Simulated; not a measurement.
# How Ir (Iridium, Fm-3m) expands on warming, part 2 of 2

Aim: the lattice, expansion, heat capacity and bulk modulus of Iridium as it warms.

DFT PBEsol, scalar-relativistic, plane waves, PAW; PAW set soft_1.

So far. Step 2 (Probe on a coarse mesh): The start is under 1.1 GPa at this level and looks like a metal on this mesh. Step 4 (Relaxing to small residual forces and stress): The residual pressure is -3.2e-4 GPa, small enough for phonons. The relaxed cell has a = 3.830 Å (conventional setting).

The database entry behind the starting cell differs from later determinations by our own check (0.1 to 0.3 % short, probably kX units), so it need not match the best structure at ambient conditions.

**5. The quasi-harmonic study**

Thermal expansion follows from how the free energy of the vibrations (and of the electrons in a metal) changes with strain, so the program makes strained cells, their phonons and a fit in one run.

Input file input.yaml:

```yaml
crystal:
  lattice:
    - [0.0, 1.914762314, 1.914762314]
    - [1.914762314, 0.0, 1.914762314]
    - [1.914762314, 1.914762314, 0.0]
  atoms:
    - { symbol: Ir, position: [0.0, 0.0, 0.0] }
kpoints:
  mp_grid: { grid: [20, 20, 20] }
hamiltonian:
  xc: pbesol
  pseudopotentials: { kind: paw, paw: { folder: soft_1 }, xc_functional: pbe }
scf:
  occupations: { method: methfessel_paxton, width: 0.2 }
  lower_state_search: "off"
output:
  eigenvalues: true
phonons:
  method: dfpt
  qmesh: [4, 4, 4]
  temperatures: { t_max: 1200.0, t_step: 50 }
  thermal_expansion: {}
```

On the command line:

```console
dft run input.yaml --threads 8 --pin off --max-ram 16384MiB --backend cpu --events-out ev --progress --plain --runs-dir out
```

Numbers of over 12 decimals in the logs are rounded to 6 here.

What it wrote:

```text
[...]
Crystal: 1 atoms, lattice volume = 14.040 Å³
Basis set: ecut = 487.2 eV, 331 PW (Γ), exchange–correlation on 40×40×40 points (8 copies of the dense FFT grid, shifted against one another)
Bands: 13, of which v1, the nominal top of the filled ones, is band 9 counted from 1 (8 counted from 0)
Symmetry: 48 space group operations
[...]
k-points: 256 of 8000
[...]
SCF iter   1: F=—  HF=-11800.556946 eV  |F-HF|=—  |Δ(HF+E_count)|=         —  Δρ=5.28e-2  dr2=2.95e-1  ethr=3.10e-3  ⟨swp⟩=5.0  Hψ=16775  notcnv=0
[...]
SCF iter   7: F=-11800.449414 eV  HF=-11800.449414 eV  |F-HF|=9.09e-12  |Δ(HF+E_count)|=  1.82e-12  S|Δr|=    0.00e0  Δρ=2.54e-7  dr2=5.00e-12  ethr=1.00e-12  ⟨swp⟩=6.0  Hψ=13920  notcnv=0
SCF 1 converged in 7 iterations: F = -11800.449414 eV  dr2 = 5.00e-12
[...]
relax step   1: F+E_penalty+E_count = -11800.44941378 eV  Δ(F+E_penalty+E_count) = +0.000e0 eV  max|allowed force component| = 0.000e0 eV/Å  Δτ_max = 0.0000 Å  (7 SCF iters, accepted)
SCF converged after 7 iterations
[...]
Free energy (F): -11800.449414 eV
[...]
Internal energy: -11800.452289 eV  (E = F + TS)
E sigma→0 (E₀):  -11800.450133 eV
Entropy (-TS):   0.002875 eV (2.875 meV/atom)
Fermi energy:    25.824237 eV
[...]
--- Stress (GPa, compression-positive) ---
       -0.029851      -0.000000      -0.000000
       -0.000000      -0.029851      -0.000000
        0.000000      -0.000000      -0.029851
  P = ⅓ Tr σ = -0.0299 GPa (-0.299 kbar)
--- Band table (eV; the first three rows and the last of 256) ---
  k-point 0: bands = [... 5 lower, 21.9233, 21.9233, 21.9233, 24.6730, 24.6730, 39.4279, 44.9640, 44.9640]
  k-point 1: bands = [... 5 lower, 21.8612, 21.9727, 21.9727, 24.6396, 24.6396, 39.6256, 44.4215, 45.1529]
  k-point 2: bands = [... 5 lower, 21.6970, 22.1061, 22.1061, 24.5611, 24.5611, 40.1796, 43.2627, 45.7071]
  k-point 255: bands = [... 5 lower, 20.9184, 20.9184, 24.0320, 27.3930, 34.0367, 34.9232, 34.9232, 39.2320]
── thermal expansion: 3 new cells, 3 in all ──
thermal expansion: relaxation of cell 2
thermal expansion: relaxation of cell 3
── thermal expansion: 2 new cells, 5 in all ──
thermal expansion: relaxation of cell 4
thermal expansion: electrons of cell 4
thermal expansion: phonons of cell 4
thermal expansion: relaxation of cell 5
thermal expansion: electrons of cell 1
thermal expansion: electrons of cell 2
thermal expansion: electrons of cell 3
thermal expansion: electrons of cell 5
thermal expansion: phonons of cell 5
── thermal expansion: 5 new cells, 10 in all ──
thermal expansion: relaxation of cell 6
thermal expansion: relaxation of cell 7
thermal expansion: relaxation of cell 8
thermal expansion: relaxation of cell 9
thermal expansion: relaxation of cell 10
thermal expansion: electrons of cell 6
thermal expansion: electrons of cell 7
thermal expansion: electrons of cell 8
thermal expansion: electrons of cell 9
thermal expansion: electrons of cell 10
thermal expansion: phonons of cell 6
thermal expansion: phonons of cell 7
--- Relaxed structure (1 steps of the walk, 1 accepted, 0 SCFs on fresh bases) ---
  F+E_penalty+E_count = -11800.44941378 eV   max|allowed force component| = 0.000e0 eV/Å
  atoms:
    - { symbol: Ir, position: [0.0, 0.0, 0.0] }
--- Thermal expansion: 10 cells in 3 rounds, 0 GPa ---
  no lower state was looked for at cell 4: scf.lower_state_search: off
  without vibrations: a 2.70782, b 2.70782, c 2.70782 Å, V 14.0392 Å³, B 388.23 GPa
  at 0 K: a 2.70968, b 2.70968, c 2.70968 Å, V 14.0682 Å³, B 385.36 GPa
  zero-point expansion: a +0.069, b +0.069, c +0.069, V +0.206 %
      T/K        a/Å        b/Å        c/Å       V/Å³ | expansion of a, b, c, V (1e-6/K)   | that of V in the mean from 25 °C | C_P, C_V (J/mol K of the cell) | B_T, B_S (GPa)
     0.00    2.70968    2.70968    2.70968    14.0682 |    0.00    0.00    0.00    0.00 |   13.09 |     0.000     0.000 |   385.36   385.36
   150.00    2.71083    2.71083    2.71083    14.0861 |    5.34    5.34    5.34   16.02 |   17.74 |    21.432    21.307 |   381.34   383.57
   298.15    2.71321    2.71321    2.71321    14.1233 |    6.28    6.28    6.28   18.84 |       - |    24.833    24.496 |   374.72   379.87
   400.00    2.71498    2.71498    2.71498    14.1510 |    6.54    6.54    6.54   19.63 |   19.28 |    25.679    25.193 |   369.99   377.13
   550.00    2.71771    2.71771    2.71771    14.1937 |    6.84    6.84    6.84   20.51 |   19.80 |    26.529    25.812 |   362.83   372.91
   700.00    2.72056    2.72056    2.72056    14.2383 |    7.10    7.10    7.10   21.31 |   20.27 |    27.251    26.282 |   355.43   368.54
   850.00    2.72351    2.72351    2.72351    14.2847 |    7.38    7.38    7.38   22.13 |   20.72 |    27.957    26.712 |   347.80   364.01
  1000.00    2.72658    2.72658    2.72658    14.3331 |    7.66    7.66    7.66   22.99 |   21.17 |    28.688    27.137 |   339.90   359.33
  1150.00    2.72978    2.72978    2.72978    14.3836 |    7.97    7.97    7.97   23.92 |   21.64 |    29.460    27.569 |   331.74   354.49
  1200.00    2.73088    2.73088    2.73088    14.4010 |    8.08    8.08    8.08   24.25 |   21.80 |    29.728    27.715 |   328.95   352.84
  the static fit leaves 0.003 meV an atom of the energies and, of the stresses, 0.000 GPa of each cell's largest along a strain (root mean squares over the cells), whose Pulay part it has at -0.028 GPa
  vibrations' free energy: its fit passes through its cells
  the electrons' free energy at temperature is in it; its fit leaves 0.0004 meV an atom at the most
  free energies summed between the sampled wave vectors
  estimated error of the fitted expansion in any direction: up to 0.013e-6/K, at 1200 K, with few degrees of freedom (an estimate, not a bound: it was exceeded on models of known expansion)
  by sums over the sampled wave vectors an expansion of the volume parts by up to 0.45e-6/K
  by a static energy of one degree less an expansion of the volume parts by up to 0.02e-6/K
```

Elapsed: 14 min, on 8 threads of Arm Neoverse N1, shared host; peak memory 4.1 GiB; 1.7 h of CPU time.

Numbers from this step:

```yaml
pressure: -0.02985 GPa
volume_expansion_coefficient_at_298_k: 18.84 1e-6/K
c_p_at_298_k: 24.83 J/mol-atom/K
entropy_at_298_k: 35.25 J/mol-atom/K
isothermal_bulk_modulus_at_298_k: 374.7 GPa
grueneisen_parameter_at_298_k: 2.451
volume_at_298_k: 14.12 Å³/atom
principal_linear_expansion_coefficients_at_298_k: 6.279, 6.279, 6.279 1e-6/K
```

Strained cells of the study; zero-point energy where phonons were solved; the pressures are stresses at a fixed cutoff and can carry an offset from the finite basis. Expansion cells, by row:

| cell | \|a\| (Å) | \|b\| (Å) | \|c\| (Å) | V (Å³/atom) | E - E_lowest (meV/atom) | pressure, compression positive (GPa) | gap (eV) | zero-point energy (meV/atom) |
| --- | --- | --- | --- | --- | --- | --- | --- | --- |
| 1 | 2.708 | 2.708 | 2.708 | 14.04 | 0 | -0.059 | - | - |
| 2 | 2.73 | 2.73 | 2.73 | 14.38 | 9.549 | -8.792 | - | - |
| 3 | 2.686 | 2.686 | 2.686 | 13.71 | 9.895 | 9.793 | - | - |
| 4 | 2.708 | 2.708 | 2.708 | 14.04 | 0.001 | -0.141 | - | 27.92 |
| 5 | 2.722 | 2.722 | 2.722 | 14.25 | 3.897 | -5.726 | - | 26.87 |
| 6 | 2.729 | 2.729 | 2.729 | 14.36 | 8.697 | -8.41 | - | 26.35 |
| 7 | 2.739 | 2.739 | 2.739 | 14.53 | 19.18 | -12.2 | - | 25.57 |
| 8 | 2.681 | 2.681 | 2.681 | 13.63 | 15.4 | 12.37 | - | - |
| 9 | 2.695 | 2.695 | 2.695 | 13.83 | 3.72 | 5.882 | - | - |
| 10 | 2.754 | 2.754 | 2.754 | 14.78 | 42.19 | -17.46 | - | - |

Quasi-harmonic; a, b, c are the run's own cell vectors. Expansion, by row:

| T (K) | a (Å) | b (Å) | c (Å) | alpha (deg) | beta (deg) | gamma (deg) | cell volume (Å³/cell) | alpha_a (1e-6/K) | alpha_b (1e-6/K) | alpha_c (1e-6/K) | alpha_V (1e-6/K) | C_P (J/mol-atom/K) | C_V (J/mol-atom/K) | S (J/mol-atom/K) | B_T (GPa) | B_S (GPa) | Grueneisen | extrapolation | fit error (1e-6/K) |
| --- | --- | --- | --- | --- | --- | --- | --- | --- | --- | --- | --- | --- | --- | --- | --- | --- | --- | --- | --- |
| 0 | 2.71 | 2.71 | 2.71 | 60 | 60 | 60 | 14.07 | 0 | 0 | 0 | 0 | 0 | 0 | 0 | 385.4 | 385.4 | - | 0 | 0 |
| 50 | 2.71 | 2.71 | 2.71 | 60 | 60 | 60 | 14.07 | 1.69 | 1.69 | 1.69 | 5.08 | 7.155 | 7.151 | 2.631 | 385 | 385.3 | 2.318 | 0 | 0 |
| 100 | 2.71 | 2.71 | 2.71 | 60 | 60 | 60 | 14.08 | 4.29 | 4.29 | 4.29 | 12.88 | 17.42 | 17.36 | 11.25 | 383.4 | 384.6 | 2.411 | 0 | 0 |
| 150 | 2.711 | 2.711 | 2.711 | 60 | 60 | 60 | 14.09 | 5.34 | 5.34 | 5.34 | 16.02 | 21.43 | 21.31 | 19.19 | 381.3 | 383.6 | 2.433 | 0 | 0 |
| 200 | 2.712 | 2.712 | 2.712 | 60 | 60 | 60 | 14.1 | 5.83 | 5.83 | 5.83 | 17.48 | 23.23 | 23.04 | 25.63 | 379.1 | 382.4 | 2.442 | 0 | 0 |
| 250 | 2.712 | 2.712 | 2.712 | 60 | 60 | 60 | 14.11 | 6.1 | 6.1 | 6.1 | 18.3 | 24.22 | 23.95 | 30.93 | 376.9 | 381.1 | 2.447 | 0 | 0 |
| 298.1 | 2.713 | 2.713 | 2.713 | 60 | 60 | 60 | 14.12 | 6.28 | 6.28 | 6.28 | 18.84 | 24.83 | 24.5 | 35.25 | 374.7 | 379.9 | 2.451 | 0 | 0 |
| 300 | 2.713 | 2.713 | 2.713 | 60 | 60 | 60 | 14.12 | 6.29 | 6.29 | 6.29 | 18.86 | 24.85 | 24.51 | 35.4 | 374.6 | 379.8 | 2.451 | 0 | 0 |
| 350 | 2.714 | 2.714 | 2.714 | 60 | 60 | 60 | 14.14 | 6.43 | 6.43 | 6.43 | 19.28 | 25.31 | 24.9 | 39.27 | 372.3 | 378.5 | 2.454 | 0 | 0 |
| 400 | 2.715 | 2.715 | 2.715 | 60 | 60 | 60 | 14.15 | 6.54 | 6.54 | 6.54 | 19.63 | 25.68 | 25.19 | 42.68 | 370 | 377.1 | 2.457 | 0 | 0 |
| 450 | 2.716 | 2.716 | 2.716 | 60 | 60 | 60 | 14.16 | 6.65 | 6.65 | 6.65 | 19.94 | 25.99 | 25.43 | 45.72 | 367.6 | 375.7 | 2.459 | 0 | 0 |
| 500 | 2.717 | 2.717 | 2.717 | 60 | 60 | 60 | 14.18 | 6.74 | 6.74 | 6.74 | 20.23 | 26.27 | 25.63 | 48.47 | 365.2 | 374.3 | 2.462 | 0 | 0.01 |
| 550 | 2.718 | 2.718 | 2.718 | 60 | 60 | 60 | 14.19 | 6.84 | 6.84 | 6.84 | 20.51 | 26.53 | 25.81 | 50.99 | 362.8 | 372.9 | 2.464 | 0 | 0.01 |
| 600 | 2.719 | 2.719 | 2.719 | 60 | 60 | 60 | 14.21 | 6.93 | 6.93 | 6.93 | 20.78 | 26.78 | 25.98 | 53.31 | 360.4 | 371.5 | 2.466 | 0 | 0.01 |
| 650 | 2.72 | 2.72 | 2.72 | 60 | 60 | 60 | 14.22 | 7.01 | 7.01 | 7.01 | 21.04 | 27.02 | 26.13 | 55.46 | 357.9 | 370 | 2.469 | 0 | 0.01 |
| 700 | 2.721 | 2.721 | 2.721 | 60 | 60 | 60 | 14.24 | 7.1 | 7.1 | 7.1 | 21.31 | 27.25 | 26.28 | 57.47 | 355.4 | 368.5 | 2.471 | 0 | 0.01 |
| 750 | 2.722 | 2.722 | 2.722 | 60 | 60 | 60 | 14.25 | 7.19 | 7.19 | 7.19 | 21.58 | 27.49 | 26.43 | 59.36 | 352.9 | 367 | 2.473 | 0 | 0.01 |
| 800 | 2.723 | 2.723 | 2.723 | 60 | 60 | 60 | 14.27 | 7.28 | 7.28 | 7.28 | 21.85 | 27.72 | 26.57 | 61.14 | 350.4 | 365.5 | 2.476 | 0 | 0 |
| 850 | 2.724 | 2.724 | 2.724 | 60 | 60 | 60 | 14.28 | 7.38 | 7.38 | 7.38 | 22.13 | 27.96 | 26.71 | 62.83 | 347.8 | 364 | 2.478 | 0 | 0 |
| 900 | 2.725 | 2.725 | 2.725 | 60 | 60 | 60 | 14.3 | 7.47 | 7.47 | 7.47 | 22.41 | 28.2 | 26.85 | 64.43 | 345.2 | 362.5 | 2.481 | 0 | 0 |
| 950 | 2.726 | 2.726 | 2.726 | 60 | 60 | 60 | 14.32 | 7.57 | 7.57 | 7.57 | 22.7 | 28.44 | 27 | 65.96 | 342.6 | 360.9 | 2.483 | 0 | 0 |
| 1000 | 2.727 | 2.727 | 2.727 | 60 | 60 | 60 | 14.33 | 7.66 | 7.66 | 7.66 | 22.99 | 28.69 | 27.14 | 67.43 | 339.9 | 359.3 | 2.486 | 0 | 0 |
| 1050 | 2.728 | 2.728 | 2.728 | 60 | 60 | 60 | 14.35 | 7.76 | 7.76 | 7.76 | 23.29 | 28.94 | 27.28 | 68.83 | 337.2 | 357.7 | 2.488 | 0 | 0.01 |
| 1100 | 2.729 | 2.729 | 2.729 | 60 | 60 | 60 | 14.37 | 7.87 | 7.87 | 7.87 | 23.6 | 29.2 | 27.42 | 70.19 | 334.5 | 356.1 | 2.491 | 0 | 0.01 |
| 1150 | 2.73 | 2.73 | 2.73 | 60 | 60 | 60 | 14.38 | 7.97 | 7.97 | 7.97 | 23.92 | 29.46 | 27.57 | 71.49 | 331.7 | 354.5 | 2.493 | 0 | 0.01 |
| 1200 | 2.731 | 2.731 | 2.731 | 60 | 60 | 60 | 14.4 | 8.08 | 8.08 | 8.08 | 24.25 | 29.73 | 27.71 | 72.75 | 328.9 | 352.8 | 2.496 | 0 | 0.01 |

Table of expansion coefficient by temperature; values in 1e-6/K:

| temperature (K) | volume | principal 1 |
| --- | --- | --- |
| 0 | 0 | 0 |
| 50 | 5.08 | 1.69 |
| 100 | 12.9 | 4.29 |
| 150 | 16.0 | 5.34 |
| 200 | 17.5 | 5.83 |
| 250 | 18.3 | 6.1 |
| 298 | 18.8 | 6.28 |
| 300 | 18.9 | 6.29 |
| 350 | 19.3 | 6.43 |
| 400 | 19.6 | 6.54 |
| 450 | 19.9 | 6.65 |
| 500 | 20.2 | 6.74 |
| 550 | 20.5 | 6.84 |
| 600 | 20.8 | 6.93 |
| 650 | 21.0 | 7.01 |
| 700 | 21.3 | 7.1 |
| 750 | 21.6 | 7.19 |
| 800 | 21.9 | 7.28 |
| 850 | 22.1 | 7.38 |
| 900 | 22.4 | 7.47 |
| 950 | 22.7 | 7.57 |
| 1000 | 23.0 | 7.66 |
| 1050 | 23.3 | 7.76 |
| 1100 | 23.6 | 7.87 |
| 1150 | 23.9 | 7.97 |
| 1200 | 24.2 | 8.08 |

At 298 K the volume expansion is 18.8 × 10⁻⁶/K and B_T is 375 GPa. The q-mesh is coarse, so this is a first estimate. The program raised the cutoff to 487.2 eV by itself: with no cutoff typed, the study takes about 1.16 times the default for its relaxations and scales it with the volume for the phonons.

**6. What came out**

| Property | Result |
| --- | --- |
| settings of these figures | PBEsol, 487.2 eV, k 20×20×20, q 4×4×4 |
| volume expansion coefficient at 298 K | 18.84 1e-6/K |
| C_P at 298 K | 24.83 J/mol-atom/K |
| entropy at 298 K | 35.25 J/mol-atom/K |
| isothermal bulk modulus at 298 K | 374.7 GPa |
| Grüneisen parameter at 298 K | 2.451 |
| volume at 298 K | 14.12 Å³/atom |
| principal linear expansion coefficients at 298 K | 6.279, 6.279, 6.279 1e-6/K |

Near room temperature Iridium expands by 18.8 × 10⁻⁶/K in volume by PBEsol, with C_P = 24.8 J/(mol K) per mole of atoms and B_T = 375 GPa. The q-mesh is coarse, and the expansion can converge slowly with it. C_P at room temperature is 100 % of the classical 3R an atom. In this metal the study includes the electrons' free energy, which adds a term that grows with temperature, so the heat capacities need not level off at 3R. The PAW files were made for PBE and are used here under another functional, for which the program regenerates the frozen cores.

[Logs are printed without paths, hosts, clocks, repeated set-up lines and the standing remarks that a program may print on its own settings, such as how far it seeks lower states.]

[Hosts, paths, dates, database ids (printed as entryN), source tags and the programs' standing remarks are cut or masked in the printed files.]

[A step with changed settings may run another functional than the one named; its input shows which.]

[Pressures of single members of a volume series are the stress at the run's cutoff; with an incomplete basis they can lie off −dE/dV of the same runs, and they are not shown converged.]
